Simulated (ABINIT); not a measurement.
# A GW chain in ABINIT: GaP (F-43m), part 3 of 3

How does a plane-wave GW calculation on GaP (F-43m) run from the first input to the gap?

ABINIT 10.8.3; LDA and many-body steps on it, plane waves. Known limits of the many-body steps: not at the basis limit; no spin-orbit coupling; coarse k mesh.

So far. Step 4 (Empty states on the mesh, 4×4×4 mesh, 1048 bands): On this mesh the gap is 1.490 eV. Step 5 (Screening, 4×4×4 mesh, 720 bands, screening to 466.9 eV): Local fields lower ε∞ by 8 %. On a Γ-centred mesh this coarse the value itself is usually too large, while a short band sum pulls it down.

## (6) Self-energy, 4×4×4 mesh, 720 bands, screening to 466.9 eV

The self-energy is evaluated for the states that the input lists, and the levels follow from it, in one-shot runs by the linearised quasiparticle equation.

This step: G0W0 on LDA, plane waves, norm-conserving pseudopotentials.

Contents of run.abi:

```
acell 3*1.0 Angstrom
rprim 
  0.000000000000 2.725250000000 2.725250000000
  2.725250000000 0.000000000000 2.725250000000
  2.725250000000 2.725250000000 0.000000000000
ntypat 2
znucl 31 15
natom 2
typat 1 2
xred 
  0.000000000000 0.000000000000 0.000000000000
  0.250000000000 0.250000000000 0.250000000000
pp_dirpath "pseudos"
pseudos "Ga.upf, P.upf"
ecut 45
ngkpt 4 4 4
nshiftk 1
shiftk 0 0 0
kptopt 1
chksymbreak 0
istwfk *1
occopt 1
irdwfk 1
optdriver 4
nband 720
gwcalctyp 0
ecutsigx 45
symsigma 1
nkptgw 3
kptgw 
  0.0000000000 0.0000000000 0.0000000000
  0.5000000000 0.0000000000 0.0000000000
  0.5000000000 0.5000000000 0.0000000000
bdgw 
  11 17
  12 16
  12 15
ecuteps 17.16
irdscr 1
ppmodel 1
indata_prefix "in"
outdata_prefix "out"
tmpdata_prefix "tmp"
```

Started as:

```sh
OMP_NUM_THREADS=1 mpirun -n 4 abinit run.abi > log
```

Numbers of over 12 decimals in the logs are rounded to 6 here.

The log of the run:

```text
.Version 10.8.3 of ABINIT. v10.8.2 released Aug 2026.

 Symmetries : space group F-4 3 m (#216); Bravais cF (face-center cubic)
[... echo of the input left out ...]
== DATASET  1 ==================================================================
-   mpi_nproc: 4, omp_nthreads: 1 (-1 if OMP is not activated)

--- !DatasetInfo
iteration_state: {dtset: 1, }
dimensions: {natom: 2, nkpt: 8, mband: 720, nsppol: 1, nspinor: 1, nspden: 1, mpw: 3972, }
cutoff_energies: {ecut:  45.0, pawecutdg:  -1.0, }
electrons: {nelect:   2.60000000E+01, charge:   0.00000000E+00, occopt:   1.00000000E+00, tsmear:   1.00000000E-02, }

 SIGMA: Calculation of the GW corrections

 Based on a program developped by R.W. Godby, V. Olevano, G. Onida, and L. Reining.
 Incorporated in ABINIT by V. Olevano, G.-M. Rignanese, and M. Torrent.
.Using double precision arithmetic ; gwpc =  8

[... cell and pseudopotentials left out ...]
--------------------------------------------------------------------------------

 ==== K-mesh for the wavefunctions ====
 Number of points in the irreducible wedge :     8
[... list of points left out ...]
 Together with 24 symmetry operations and time-reversal symmetry
 yields    64 points in the full Brillouin Zone.

 ==== Q-mesh for screening function ====
 Number of points in the irreducible wedge :     8
[... list of points left out ...]
 Together with 24 symmetry operations and time-reversal symmetry
 yields    64 points in the full Brillouin Zone.

 vcoul_init : cutoff-mode = AUXILIARY_FUNCTION
 q-points for optical limit:   1
     1)      0.000010    0.000020    0.000030
 setmesh: FFT mesh size selected  =    45x   45x   45
          total number of points  =        91125

 Number of electrons calculated from density =   26.0000; Expected =   26.0000
 average of density, n =  0.095176
 r_s =    1.3587
 omega_plasma =   29.7591 [eV]

 === KS Band Gaps ===
  >>>> For spin  1
   Minimum direct gap =   1.5896 [eV], located at k-point      :   0.0000  0.0000  0.0000
   Fundamental gap    =   1.4901 [eV], Top of valence bands at :   0.0000  0.0000  0.0000
                                       Bottom of conduction at :   0.5000  0.0000  0.0000
 SIGMA fundamental parameters:
 PLASMON POLE MODEL  1
 number of plane-waves for SigmaX                 3839
 number of plane-waves for SigmaC and W            941
 number of plane-waves for wavefunctions          3839
 number of bands                                   720
 number of independent spin polarizations            1
 number of spinorial components                      1
 number of k-points in IBZ                           8
 number of q-points in IBZ                           8
 number of symmetry operations                      24
 number of k-points in BZ                           64
 number of q-points in BZ                           64
 number of frequencies for dSigma/dE                 9
 frequency step for dSigma/dE [eV]                0.25
 number of omega for Sigma on real axis              0
 max omega for Sigma on real axis  [eV]           0.00
 zcut for avoiding poles [eV]                     0.10

 EPSILON^-1 parameters (SCR file):
 dimension of the eps^-1 matrix on file            941
 dimension of the eps^-1 matrix used               941
 number of plane-waves for wavefunctions          3839
 number of bands                                   720
 number of q-points in IBZ                           8
 number of frequencies                               2
 number of real frequencies                          1
 number of imag frequencies                          1

 matrix elements of self-energy operator (all in [eV])

 Perturbative Calculation

--- !SelfEnergy_ee
iteration_state: {dtset: 1, }
kpoint     : [   0.000,    0.000,    0.000, ]
spin       : 1
KS_gap     :    1.590
QP_gap     :    2.619
Delta_QP_KS:    1.029
data: !SigmaeeData |
     Band     E0 <VxcDFT>   SigX SigC(E0)      Z dSigC/dE  Sig(E)    E-E0       E
       11   5.080 -13.243 -15.212   0.860   0.782  -0.279 -14.110  -0.866   4.213
       12   5.080 -13.243 -15.212   0.860   0.782  -0.279 -14.110  -0.866   4.213
       13   5.080 -13.243 -15.212   0.860   0.782  -0.279 -14.110  -0.866   4.213
       14   6.669 -13.070  -8.220  -4.643   0.788  -0.269 -12.907   0.163   6.832
       15   8.868 -11.691  -6.765  -4.571   0.796  -0.257 -11.409   0.282   9.150
       16   8.868 -11.691  -6.765  -4.571   0.796  -0.257 -11.409   0.282   9.150
       17   8.868 -11.691  -6.765  -4.571   0.796  -0.257 -11.409   0.282   9.150

--- !SelfEnergy_ee
iteration_state: {dtset: 1, }
kpoint     : [   0.500,    0.000,    0.000, ]
spin       : 1
KS_gap     :    2.621
QP_gap     :    3.633
Delta_QP_KS:    1.012
data: !SigmaeeData |
     Band     E0 <VxcDFT>   SigX SigC(E0)      Z dSigC/dE  Sig(E)    E-E0       E
       12   3.949 -12.695 -14.984   1.223   0.780  -0.282 -13.526  -0.831   3.117
       13   3.949 -12.695 -14.984   1.223   0.780  -0.282 -13.526  -0.831   3.117
       14   6.570 -12.268  -7.743  -4.299   0.795  -0.257 -12.088   0.180   6.750
       15   9.708 -11.283  -6.220  -4.782   0.800  -0.250 -11.058   0.225   9.934
       16   9.708 -11.283  -6.220  -4.782   0.800  -0.250 -11.058   0.225   9.934

--- !SelfEnergy_ee
iteration_state: {dtset: 1, }
kpoint     : [   0.500,    0.500,    0.000, ]
spin       : 1
KS_gap     :    4.208
QP_gap     :    5.088
Delta_QP_KS:    0.879
data: !SigmaeeData |
     Band     E0 <VxcDFT>   SigX SigC(E0)      Z dSigC/dE  Sig(E)    E-E0       E
       12   2.370 -11.897 -14.703   1.742   0.776  -0.289 -12.723  -0.826   1.544
       13   2.370 -11.897 -14.703   1.742   0.776  -0.289 -12.723  -0.826   1.544
       14   6.578 -10.110  -5.956  -4.087   0.807  -0.238 -10.056   0.054   6.632
       15   6.756 -11.235  -6.908  -4.164   0.801  -0.249 -11.104   0.130   6.887

== END DATASET(S) ==============================================================
================================================================================

 -outvars: echo values of variables after computation  --------
           etotal      0.0000000000E+00
            nband         720
             nkpt           8
          spgroup         216
 [... the other variables as echoed above ...]

 Calculation completed.
```

Wall time 21 min (4 MPI ranks of Arm Neoverse V1, shared host); peak memory 6.6 GiB.

This step gave:

```
G0W0 gap on the points computed              : 2.419 eV
starting gap on the mesh                     : 1.490 eV
k of the valence top                         : 0, 0, 0
k of the conduction bottom                   : 0.5, 0.5, 0
Z at the valence top                         : 0.782
Z at the conduction bottom                   : 0.807
least direct G0W0 gap on the computed points : 2.619 eV
```

The gap on the mesh goes from 1.49 eV to 2.42 eV, a correction of +0.93 eV.

Limits: finite bands, cutoff and mesh; no spin-orbit coupling; coarse k mesh. v1 is the top filled band, c1 the lowest empty one. Levels before and after the correction, in eV, zero at the valence-band top of each column:

```
           conduction bottom  valence top
Kohn-Sham               1.49         0.00
     G0W0               2.42         0.00
```

```
                       level  energy (eV)
Kohn-Sham            Γ v3-v1        0.000
Kohn-Sham               Γ c1        1.590
Kohn-Sham            Γ c2-c4        3.788
Kohn-Sham  (0.5 0.5 0) v2-v1       -2.710
Kohn-Sham     (0.5 0.5 0) c1        1.499
Kohn-Sham     (0.5 0.5 0) c2        1.677
     G0W0            Γ v3-v1        0.000
     G0W0               Γ c1        2.619
     G0W0            Γ c2-c4        4.937
     G0W0  (0.5 0.5 0) v2-v1       -2.669
     G0W0     (0.5 0.5 0) c1        2.419
     G0W0     (0.5 0.5 0) c2        2.674
```

## (7) Where the time went

Times are wall times on 4 MPI ranks of Arm Neoverse V1, shared host, good to a factor of about two.

```
                          step     time  share  memory (GiB)
                  ground state     15 s    1 %          0.32
bands along the symmetry lines     21 s    1 %          0.32
      empty states on the mesh  1.8 min    4 %           3.8
                     screening   21 min   47 %           5.4
                   self-energy   21 min   48 %           6.6
```

## (8) Outcome

```json
{
  "LDA gap": "1.44 eV, indirect",
  "G0W0 gap on the mesh": "2.42 eV",
  "G0W0 gap over the zone (rigid shift)": "2.37 eV",
  "GW settings": "4×4×4 mesh, 720 bands, screening to 466.9 eV, Godby-Needs plasmon pole",
  "known limits": "not at the basis limit; no spin-orbit coupling; coarse k mesh"
}
```

G0W0 moves the gap on the mesh from 1.49 eV to 2.42 eV (+0.93 eV), with Z of 0.78 and 0.81 at the edges. The mesh misses the band edges by 0.05 eV in all; a rigid shift gives 2.37 eV for the zone. Local fields lower the RPA ε∞ on this mesh from 22.96 to 21.21; a Γ-centred mesh this coarse tends to raise both, most where the direct gap is narrow, while a short band sum lowers them. Only 3 of the mesh's irreducible points were corrected, so a valley elsewhere could overtake. Against experiment, by G0W0@LDA: the gap of 2.37 eV lies +0.12 eV from the measured 2.25 ± 0.04 eV (indirect, 300 K, on Si, 2020). The calculation has static nuclei and no excitons; a measured gap holds zero-point and thermal motion, which mostly lowers it. Bands and cutoff are finite, so the gap is not at the basis limit. The miss can reach some tenths of an eV and take either sign; the mesh is an error of its own. In the G0W0 run levels were corrected at 3 k points alone, so a gap called «on the mesh» is the least over those, and an edge elsewhere would be missed. The 4×4×4 mesh is coarse for this cell, which bears on the long-range parts of exchange and screening. The many-body steps are scalar-relativistic: spin-orbit coupling is not in them.

[Paths, hosts, dates, memory and timing lines, banners, echoed tables and standing remarks are left out of the program output.]

[Logs are printed without paths, hosts, clocks, repeated set-up lines and the standing remarks that a program may print on its own settings, such as how far it seeks lower states.]

[Runs of the session that timed out or met a known fault of the program may be left out.]

[Hosts, paths, dates, database ids (printed as entryN), source tags and the programs' standing remarks are cut or masked in the printed files.]

[G0W0 gaps are taken among the corrected bands and points alone; a level outside them can change the order at an edge.]

[Where the unnamed code stands beside ABINIT at settings called matched, ABINIT's density can come from a denser mesh and the files from another edition; pairs whose starting gaps differed by over 0.03 eV were left out, so agreement reads better than it is.]
